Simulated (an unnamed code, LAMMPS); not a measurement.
# A ladder of settings on amorphous Si0.6Ge0.4 (161 atoms)

Aim: see how far forces, energy and pressure of amorphous Si0.6Ge0.4 (161 atoms) move when the settings change, and what each change costs. A setting counts as converged where the r.m.s. difference of forces stays under 1 % of the r.m.s. force.

Method: Kohn-Sham DFT, PBE, PAW (set soft_2), plane waves, in the unnamed code.

**1. Starting point**

The cell holds 161 atoms: 97 Si and 64 Ge. Cell: a = 15.017 Å, b = 15.017 Å, c = 15.017 Å, α = 90.0°, β = 90.0°, γ = 90.0°. 161 atoms (97 Si, 64 Ge) placed at random at 3.62 g/cm³, melted at 3500 K for 10 ps at fixed volume with the Tersoff potential (Tersoff, Phys. Rev. B 39, 5566 (1989)). Quenched from 3500 K to 700 K at 10 K/ps and fixed volume, held 5 ps.

What the set-up can't give: The quench rate of 10 K/ps is orders of magnitude faster than experiment, which tends to freeze in extra defects. The network of bonds at the start is that of the classical potential that made the cell, and needn't be the one that DFT or experiment would give. Only the Γ point is sampled, in a cell whose shortest periodic width is 15 Å.

**2. How the cell was made**

A classical potential makes the cell, at a small fraction of what the same run would cost in DFT.

This step: classical MD, Tersoff potential (Tersoff, Phys. Rev. B 39, 5566 (1989)) (LAMMPS 22 Jul 2025 - Update 4).

Input file in.lmp:

```
# melt-quench of Si97Ge64
units metal
atom_style atomic
boundary p p p
region box block 0 15.0171 0 15.0171 0 15.0171
create_box 2 box
mass 1 28.0850   # Si
mass 2 72.6300   # Ge
create_atoms 1 random 97 208157 NULL overlap 1.99 maxtry 2000
create_atoms 2 random 64 208164 NULL overlap 1.99 maxtry 2000
pair_style tersoff
pair_coeff * * SiCGe.tersoff Si(D) Ge
neigh_modify delay 0 every 1 check yes
thermo_style custom step time temp pe press density
thermo_modify norm yes
timestep 0.001
thermo 100
min_style cg
minimize 1e-4 1e-4 200 2000
reset_timestep 0
velocity all create 3500 208158 mom yes dist gaussian
fix lim all nve/limit 0.05
fix lan all langevin 3500 3500 0.1 208159 zero yes
thermo 500
run 1000 post no
unfix lim
unfix lan
thermo 1666
fix md all nvt temp 3500 3500 0.1
run 10000 post no
unfix md
thermo 28000
fix md all nvt temp 3500 700 0.1
run 280000 post no
unfix md
thermo 2500
fix md all nvt temp 700 700 0.1
run 5000 post no
unfix md
write_dump all custom glass.dump id type xs ys zs modify sort id
```

Run with:

```
$ lmp -in in.lmp -log none -nocite
```

Numbers of over 12 decimals in the logs are rounded to 6 here.

Output:

```text
LAMMPS (22 Jul 2025 - Update 4)
Created orthogonal box = (0 0 0) to (15.0171 15.0171 15.0171)
Created 97 atoms
Created 64 atoms
   Step          Time           Temp          PotEng         Press         Density
         0   0              0             -1.8808736      196253.99      3.6150096
        47   0.047          0             -3.4772842      19782.834      3.6150096
Minimization stats:
  Stopping criterion = energy tolerance
  Energy initial, next-to-last, final =
     -1.88087363042707  -3.47717946086659  -3.47728423195414
  Force two-norm initial, final = 113.14298 5.7014181
  Iterations, force evaluations = 47 64
   Step          Time           Temp          PotEng         Press         Density
         0   0              3500          -3.4772842      42613.235      3.6150096
       500   0.5            3659.7257     -3.3281906      19788.278      3.6150096
      1000   1              3519.82       -3.3070914      16576.305      3.6150096
   Step          Time           Temp          PotEng         Press         Density
      1000   1              3519.82       -3.3070914      16576.305      3.6150096
      1666   1.666          3600.7766     -3.3061399      31233.115      3.6150096
      3332   3.332          3911.6911     -3.3836458      9563.3267      3.6150096
      4998   4.998          3320.5612     -3.3517776     -6965.3949      3.6150096
      6664   6.664          2963.1619     -3.2933495     -3161.0019      3.6150096
      8330   8.33           3344.1552     -3.3327003     -8258.4832      3.6150096
      9996   9.996          3322.5766     -3.3063451      18928.446      3.6150096
[... 1 line left out ...]
   Step          Time           Temp          PotEng         Press         Density
[... 12 lines left out ...]
   Step          Time           Temp          PotEng         Press         Density
    291000   291            626.86754     -3.9535305      5190.269       3.6150096
    292500   292.5          743.23792     -3.9398691      3102.9501      3.6150096
    295000   295            681.59418     -3.9392697      9447.9428      3.6150096
    296000   296            636.28612     -3.9336223      8008.8513      3.6150096
```

**3. Plane-wave single point**

This run is the reference for what follows, at a cutoff of 420 eV.

Input file input.yaml:

```yaml
crystal:
  lattice:
    - [15.0171, 0.0, 0.0]
    - [0.0, 15.0171, 0.0]
    - [0.0, 0.0, 15.0171]
  atoms:
    - { symbol: Si, position: [0.37438, 0.05735, 0.35571] }
    - { symbol: Si, position: [0.16127, 0.55001, 0.1467] }
    - { symbol: Si, position: [0.64099, 0.96826, 0.91116] }
    - { symbol: Si, position: [0.70558, 0.42446, 0.71444] }
    - { symbol: Si, position: [0.75648, 0.86898, 0.26622] }
    - { symbol: Si, position: [0.12571, 0.99806, 0.459] }
    - { symbol: Si, position: [0.32316, 0.23771, 0.08881] }
    - { symbol: Si, position: [0.15108, 0.19579, 0.30325] }
    - { symbol: Si, position: [0.47975, 0.66891, 0.31455] }
    - { symbol: Si, position: [0.40725, 0.15432, 0.9923] }
    - { symbol: Si, position: [0.15232, 0.05332, 0.01801] }
    - { symbol: Si, position: [0.58118, 0.73606, 0.43202] }
    - { symbol: Si, position: [0.39556, 0.39366, 0.58832] }
    - { symbol: Si, position: [0.70251, 0.9611, 0.398] }
    - { symbol: Si, position: [0.12344, 0.83176, 0.16296] }
    - { symbol: Si, position: [0.72862, 0.88991, 0.80129] }
    - { symbol: Si, position: [0.38678, 0.48445, 0.7133] }
    - { symbol: Si, position: [0.73606, 0.9579, 0.03029] }
    - { symbol: Si, position: [0.46503, 0.94993, 0.30973] }
    - { symbol: Si, position: [0.15599, 0.21468, 0.65395] }
    - { symbol: Si, position: [0.90697, 0.3655, 0.36793] }
    - { symbol: Si, position: [0.7555, 0.58389, 0.32721] }
    - { symbol: Si, position: [0.29771, 0.63315, 0.52277] }
    - { symbol: Si, position: [0.44731, 0.21378, 0.3947] }
    - { symbol: Si, position: [0.28027, 0.01743, 0.10376] }
    - { symbol: Si, position: [0.33078, 0.9137, 0.85559] }
    - { symbol: Si, position: [0.18064, 0.30287, 0.03237] }
    - { symbol: Si, position: [0.12503, 0.30201, 0.18357] }
    - { symbol: Si, position: [0.88564, 0.92026, 0.98762] }
    - { symbol: Si, position: [0.8624, 0.52277, 0.56471] }
    - { symbol: Si, position: [0.66259, 0.88748, 0.14471] }
    - { symbol: Si, position: [0.33902, 0.29715, 0.7922] }
    [... 123 atom lines left out ...]
    - { symbol: Ge, position: [0.85976, 0.7025, 0.75936] }
    - { symbol: Ge, position: [0.48381, 0.92326, 0.91803] }
    - { symbol: Ge, position: [0.50301, 0.68149, 0.84712] }
    - { symbol: Ge, position: [0.59662, 0.12137, 0.87396] }
    - { symbol: Ge, position: [0.14534, 0.84826, 0.41042] }
    - { symbol: Ge, position: [0.85906, 0.28113, 0.24174] }
kpoints:
  mp_grid: { grid: [1, 1, 1] }
hamiltonian:
  xc: pbe
scf:
  occupations: { method: fermi_dirac, width: 0.05 }
output:
  forces: true
  stress: true
  populations: true
  dos:
    method: { smearing: { sigma: 0.1 } }
    de: 0.1
    projected: { site_lists: { Ge: [Ge], Si: [Si] } }
  eigenvalues: true
  write_density: true
  write_potential: true
  volumetric_format: npy
  elf: true
```

Run with:

```
$ dft run input.yaml --threads 8 --pin off --max-ram 15872MiB --backend cpu --events-out ev --progress --plain --runs-dir out
```

Output:

```text
Engine: dft, x86_64-unknown-linux-gnu
Pseudopotentials: kind: paw
Pseudopotential: Si, paw, valence charge 4, recommended cutoff 420 eV (normal), Si.paw
Pseudopotential: Ge, paw, valence charge 14, recommended cutoff 420 eV (normal), Ge.paw
[... 5 lines on functional and potentials left out ...]
Crystal: 161 atoms, lattice volume = 3386.556 Å³
Basis set: ecut = 420 eV, 66299 PW (Γ), exchange–correlation on 216×216×216 points (8 copies of the dense FFT grid, shifted against one another)
Bands: 803, of which v1, the nominal top of the filled ones, is band 642 counted from 1 (641 counted from 0)
Symmetry: 1 space group operations
Space group: P1 (ITA 1), of the structure as read, at distance tolerance 1.5e-4 Å
k-points: 1
[... 5 lines on functional and potentials left out ...]
Initial density: superposition of atomic densities (neutral atoms: chi_scale 0, normalization atom), corrected by the library's trained network
Initial wavefunctions: pseudopotential atomic-orbital guess
Functional: x = pbe(κ = 0.804, μ = 0.219515), c = pbe(β = 0.066725)
SCF iter   1: F=—  HF=-336497.827192 eV  |F-HF|=—  |Δ(HF+E_count)|=         —  Δρ=3.22e-3  dr2=1.46e0  ethr=1.77e-3  ⟨swp⟩=6.0  Hψ=3161  notcnv=0  defer=29
preconditioner: auto → LDOS  [metal: Δε(μ)=0.045 eV  Ē_g=7.616 eV  σ=0.050 eV  W_gap=0.22  n_scr=738 (ndim 8)  ℏωp=16.2 eV  f_vac=0.018  D(μ)=42.61/eV (n_scr^D=202)  β→1.0]
SCF iter   2: F=—  HF=-336497.718383 eV  |F-HF|=—  |Δ(HF+E_count)|=   1.09e-1  Δρ=1.75e-3  dr2=4.19e-1  ethr=1.14e-4  ⟨swp⟩=2.0  Hψ=1176  notcnv=0  defer=107
SCF iter   3: F=—  HF=-336497.645216 eV  |F-HF|=—  |Δ(HF+E_count)|=   7.32e-2  Δρ=5.74e-4  dr2=5.65e-2  ethr=3.27e-5  ⟨swp⟩=2.0  Hψ=1207  notcnv=0  defer=107
SCF iter   4: F=—  HF=-336497.637086 eV  |F-HF|=—  |Δ(HF+E_count)|=   8.13e-3  Δρ=1.88e-4  dr2=5.04e-3  ethr=4.40e-6  ⟨swp⟩=2.0  Hψ=1024  notcnv=0  defer=107
SCF iter   5: F=—  HF=-336497.636657 eV  |F-HF|=—  |Δ(HF+E_count)|=   4.29e-4  Δρ=7.32e-5  dr2=6.49e-4  ethr=3.93e-7  ⟨swp⟩=2.0  Hψ=1025  notcnv=0  defer=107
SCF iter   6: F=—  HF=-336497.636621 eV  |F-HF|=—  |Δ(HF+E_count)|=   3.59e-5  Δρ=3.32e-5  dr2=1.22e-4  ethr=5.06e-8  ⟨swp⟩=2.0  Hψ=906  notcnv=0  defer=107
SCF iter   7: F=—  HF=-336497.636615 eV  |F-HF|=—  |Δ(HF+E_count)|=   6.09e-6  Δρ=1.55e-5  dr2=2.53e-5  ethr=9.54e-9  ⟨swp⟩=2.0  Hψ=1164  notcnv=0  defer=107
SCF iter   8: F=—  HF=-336497.638385 eV  |F-HF|=—  |Δ(HF+E_count)|=   1.77e-3  Δρ=7.37e-6  dr2=5.47e-6  ethr=1.97e-9  ⟨swp⟩=2.0  Hψ=1131  notcnv=0  defer=107
SCF iter   9: F=—  HF=-336497.638384 eV  |F-HF|=—  |Δ(HF+E_count)|=   5.50e-7  Δρ=3.21e-6  dr2=1.02e-6  ethr=4.26e-10  ⟨swp⟩=2.0  Hψ=1026  notcnv=0  defer=107
SCF iter  10: F=—  HF=-336497.638384 eV  |F-HF|=—  |Δ(HF+E_count)|=   1.06e-7  Δρ=1.34e-6  dr2=1.81e-7  ethr=7.94e-11  ⟨swp⟩=2.0  Hψ=942  notcnv=0  defer=107
SCF iter  11: F=-336497.638384 eV  HF=-336497.638384 eV  |F-HF|=1.86e-8  |Δ(HF+E_count)|=   1.63e-8  Δρ=5.90e-7  dr2=2.93e-8  ethr=7.79e-12  ⟨swp⟩=16.0  Hψ=5700  notcnv=0
SCF 1 converged in 11 iterations: F = -336497.638384 eV  dr2 = 2.93e-8
  greatest PAW one-centre occupation: 0.998 electrons in one spin orbital (limit 2), on the Ge atom at site 154 (counted from 0), in its partial waves of l = 2
SCF converged after 11 iterations
Free energy (F): -336497.638384 eV
Harris-Foulkes:  -336497.638384 eV  (|F-HF|=1.86e-8)
Internal energy: -336497.243917 eV  (E = F + TS)
E sigma→0 (E₀):  -336497.441151 eV
Entropy (-TS):   -0.394467 eV (-2.450 meV/atom)
Fermi energy:    7.319880 eV
--- Per-component energies (eV) ---
  E_band       = -9686.384781
  E_kinetic    = 10995.285982
  E_local      = -204052.547392  (includes V_loc(G=0)·N_el)
  E_nonlocal   = 29250.328512
  E_hartree    = 91462.317579
  E_xc         = -10178.725962
  E_vxc        = -8651.608021  (∫ρ·V_xc dr)
  E_paw        = -178937.642187  (= ΣΔE_a)
  E_vpaw       = -20152.501821  (= ΣTr[D̂ρ^β])
  E_aug_tail   = 0.020288  (compensation charges beyond the density's cutoff)
  E_ewald      = -75036.280737
  E_smearing   = -0.394467  (= −TS)
  E_closure    = -0.000000  (closes the sum)
  Σ components = -336497.638384   (vs F -336497.638384, Δ=0.00e0)
--- Forces (eV/Å), atoms counted from 1 ---
  atom   1  Si    -0.39448164     2.29553903    -0.12663089
  atom   2  Si     0.68202423     1.04900360     0.13384212
  atom   3  Si    -0.02423972     0.26820804    -0.95999439
  atom   4  Si    -0.28391599     0.89699600     0.17651569
  atom   5  Si    -0.12007072     0.34858074     1.60464900
  atom   6  Si     0.93937544     0.18083784    -0.59766810
  atom   7  Si    -0.14748304     0.41895805    -0.15322608
  atom   8  Si    -0.19618730     0.02629333    -0.40584332
  atom   9  Si    -0.04178120     1.38688019     0.76570196
  atom  10  Si     1.44522141    -0.73466636     2.32905174
  atom  11  Si     0.03157485     0.06471139    -0.55891120
  atom  12  Si    -1.02639128    -0.86653333    -0.48311703
  atom  13  Si     0.27517209    -0.27210740    -1.40889801
  atom  14  Si    -1.40387594     0.78209708    -2.83445738
[...]
atom 160  Ge     0.42599343    -0.33797330    -0.47611488
  atom 161  Ge     0.12385964     1.82825076    -0.93560536
  max |Σ_I F_I| component: 3.75e-5 eV/Å
--- Stress (GPa, compression-positive) ---
        1.954176      -0.930694      -0.196192
       -0.930694       1.538409      -0.358836
       -0.196192      -0.358836       2.705676
  P = ⅓ Tr σ = 2.0661 GPa (20.661 kbar)
--- Band table (eV) ---
  k-point 0: bands = ["-17.6202", "-17.5981", "-17.5841", "-17.5827", [... 787 levels ...], "11.2237", "11.2495", "11.2603", "11.2985", "11.3073", "11.3398", "11.3606", "11.3971", "11.4103", "11.4391", "11.4972", "11.5086"]
--- Löwdin populations: 161 sites ---
  site symbol       q [e]
     0     Si      3.8962
     1     Si      3.9680
     2     Si      3.9349
[...]
160     Ge     14.0103
  spilling = 0.004915 (of n_electrons = 1284.000000)
```

Run time: 52 s. Hardware: 8 threads of Intel Xeon at 2.60GHz (Ice Lake), shared host; peak memory 6.1 GiB; 6.4 min of CPU time.

Numbers from this run:

```
free energy                             : -336497.6384 eV
free energy per atom                    : -2090.0474 eV/atom
SCF cycles                              : 11
pressure                                : 2.066 GPa
r.m.s. force component                  : 0.769 eV/Å
longest force                           : 3.258 eV/Å
Fermi energy                            : 7.32 eV
levels partly filled by over 2 per cent : 8
spilling of the projection              : 0.004915
```

The r.m.s. force component of 0.77 eV/Å and the pressure of 2.1 GPa set the scale for the differences below.

**4. Functional r2SCAN (500 eV)**

The meta-GGA r2SCAN uses the kinetic energy density as well as the density and its gradient. Besides, the cutoff goes from 420 to 500 eV.

This step: Kohn-Sham DFT, r2SCAN, PAW (set soft_2), plane waves (unnamed code).

Edit input.yaml of step 3 so:

```diff
@@ -10,3 +10,3 @@
 hamiltonian:
-  xc: pbe
+  xc: r2scan
 scf:
@@ -22,5 +22 @@
   eigenvalues: true
-  write_density: true
-  write_potential: true
-  volumetric_format: npy
-  elf: true
```

Output:

```text
[...]
Crystal: 161 atoms, lattice volume = 3386.556 Å³
Basis set: ecut = 500 eV, 86119 PW (Γ), exchange–correlation on 480×480×480 points (64 copies of the dense FFT grid, shifted against one another)
Bands: 803, of which v1, the nominal top of the filled ones, is band 642 counted from 1 (641 counted from 0)
Symmetry: 1 space group operations
[...]
k-points: 1
[...]
SCF iter   1: F=—  HF=-337311.594344 eV  |F-HF|=—  |Δ(HF+E_count)|=         —  Δρ=6.69e-3  dr2=3.11e0  dr2_τ=5.89e-1  ethr=1.77e-3  ⟨swp⟩=6.0  Hψ=3165  notcnv=0  defer=33
[...]
SCF iter  11: F=—  HF=-337312.409819 eV  |F-HF|=—  |Δ(HF+E_count)|=   8.56e-9  Δρ=1.10e-6  dr2=1.18e-7  dr2_τ=4.95e-10  ethr=7.79e-12  ⟨swp⟩=12.0  Hψ=3648  notcnv=0
SCF iter  12: F=-337312.409819 eV  HF=-337312.409819 eV  |F-HF|=1.73e-8  |Δ(HF+E_count)|=   2.97e-9  Δρ=4.86e-7  dr2=2.42e-8  dr2_τ=8.92e-11  ethr=7.79e-12  ⟨swp⟩=3.0  Hψ=2051  notcnv=0
SCF 1 converged in 12 iterations: F = -337312.409819 eV  dr2 = 2.42e-8
[...]
SCF converged after 12 iterations
Free energy (F): -337312.409819 eV
[...]
Internal energy: -337312.058160 eV  (E = F + TS)
E sigma→0 (E₀):  -337312.233989 eV
Entropy (-TS):   -0.351659 eV (-2.184 meV/atom)
Fermi energy:    7.294538 eV
[...]
Σ components = -337312.409819   (vs F -337312.409819, Δ=0.00e0)
--- Forces (eV/Å), atoms counted from 1 ---
  atom   1  Si    -0.53348406     2.39236272    -0.09061481
  atom   2  Si     0.73558715     0.89467841     0.15950776
  atom   3  Si    -0.08523624     0.38932598    -0.98987852
  atom   4  Si    -0.34485507     0.96805567     0.12144916
[...]
atom 161  Ge     0.15023317     1.77760118    -0.84398536
  max |Σ_I F_I| component: 2.04e-5 eV/Å
--- Stress (GPa, compression-positive) ---
        0.107283      -1.073407      -0.253220
       -1.073407      -0.348770      -0.402385
       -0.253220      -0.402385       1.023064
  P = ⅓ Tr σ = 0.2605 GPa (2.605 kbar)
--- Band table (eV) ---
[...]
--- Löwdin populations: 161 sites ---
  site symbol       q [e]
     0     Si      3.8831
     1     Si      3.9534
     2     Si      3.9225
[...]
160     Ge     14.0242
  spilling = 0.005124 (of n_electrons = 1284.000000)
```

Elapsed: 2.1 min, on 8 threads; peak memory 12 GiB; 16 min of CPU time.

Forces differ from the reference by 93 meV/Å r.m.s., 12 % of their size; the pressure by -1.8 GPa. It took 2.1 min and 12 cycles; the reference's time can't be set against it, since the two runs asked for unlike analyses.

**5. Dispersion D4**

Semilocal functionals miss long-range dispersion, so a term for it is added. Such a term doesn't depend on the density, so the levels stay.

This step: Kohn-Sham DFT, PBE+D4, PAW (set soft_2), plane waves (unnamed code).

Edit input.yaml of step 4 so:

```diff
@@ -10,3 +10,4 @@
 hamiltonian:
-  xc: r2scan
+  xc: pbe
+  dispersion: d4
 scf:
@@ -18,3 +19,3 @@
   dos:
-    method: { smearing: { sigma: 0.1 } }
+    method: { smearing: { sigma: 0.08 } }
     de: 0.1
```

Output:

```text
[...]
Crystal: 161 atoms, lattice volume = 3386.556 Å³
Basis set: ecut = 420 eV, 66299 PW (Γ), exchange–correlation on 216×216×216 points (8 copies of the dense FFT grid, shifted against one another)
Bands: 803, of which v1, the nominal top of the filled ones, is band 642 counted from 1 (641 counted from 0)
Symmetry: 1 space group operations
[...]
k-points: 1
[...]
SCF iter   1: F=—  HF=-336550.902563 eV  |F-HF|=—  |Δ(HF+E_count)|=         —  Δρ=3.22e-3  dr2=1.46e0  ethr=1.77e-3  ⟨swp⟩=6.0  Hψ=3161  notcnv=0  defer=29
[...]
SCF iter  10: F=—  HF=-336550.713755 eV  |F-HF|=—  |Δ(HF+E_count)|=   1.06e-7  Δρ=1.34e-6  dr2=1.81e-7  ethr=7.94e-11  ⟨swp⟩=2.0  Hψ=942  notcnv=0  defer=107
SCF iter  11: F=-336550.713755 eV  HF=-336550.713755 eV  |F-HF|=1.85e-8  |Δ(HF+E_count)|=   1.62e-8  Δρ=5.90e-7  dr2=2.93e-8  ethr=7.79e-12  ⟨swp⟩=11.0  Hψ=3357  notcnv=0
WARN: dispersion: an atom stands within reach of a switch of its C6 between two reference coordination numbers of its element: through that C6 alone, e_disp changes by 0.025 eV or more while the distances to its neighbours run over a stretch of 0.05 Å that contains this geometry (sites counted from 0 in the run's list of atoms or, [...]
SCF 1 converged in 11 iterations: F = -336550.713755 eV  dr2 = 2.93e-8
[...]
SCF converged after 11 iterations
Free energy (F): -336550.713755 eV
[...]
Internal energy: -336550.319288 eV  (E = F + TS)
E sigma→0 (E₀):  -336550.516521 eV
Entropy (-TS):   -0.394467 eV (-2.450 meV/atom)
Fermi energy:    7.319880 eV
[...]
Σ components = -336550.713755   (vs F -336550.713755, Δ=0.00e0)
--- Forces (eV/Å), atoms counted from 1 ---
  atom   1  Si    -0.40908638     2.16613792    -0.12936595
  atom   2  Si     0.66944167     1.05463384     0.12409345
  atom   3  Si    -0.02449889     0.26283776    -0.93583049
  atom   4  Si    -0.27546277     0.86179139     0.16686119
[...]
atom 161  Ge     0.11775195     1.82813377    -0.92877884
  max |Σ_I F_I| component: 4.42e-5 eV/Å
--- Stress (GPa, compression-positive) ---
        0.015788      -0.963201      -0.241198
       -0.963201      -0.311697      -0.340026
       -0.241198      -0.340026       0.784875
  P = ⅓ Tr σ = 0.1630 GPa (1.630 kbar)
--- Band table (eV) ---
[...]
--- Löwdin populations: 161 sites ---
  site symbol       q [e]
     0     Si      3.8962
     1     Si      3.9680
     2     Si      3.9349
[...]
160     Ge     14.0103
  spilling = 0.004915 (of n_electrons = 1284.000000)
```

Wall time 46 s (8 threads); peak memory 6.1 GiB; 5.7 min of CPU time.

The program notes that the dispersion model switches parameters near this geometry.

Forces differ from the reference by 64 meV/Å r.m.s., 8.3 % of their size; the pressure by -1.9 GPa. The program warns that the dispersion model switches parameters near this geometry, so part of the change in forces and pressure may be an artefact.

(Part 1 of 2 ends here.)

[Logs are printed without paths, hosts, clocks, repeated set-up lines and the standing remarks that a program may print on its own settings, such as how far it seeks lower states.]

[Hosts, paths, dates, database ids (printed as entryN), source tags and the programs' standing remarks are cut or masked in the printed files.]
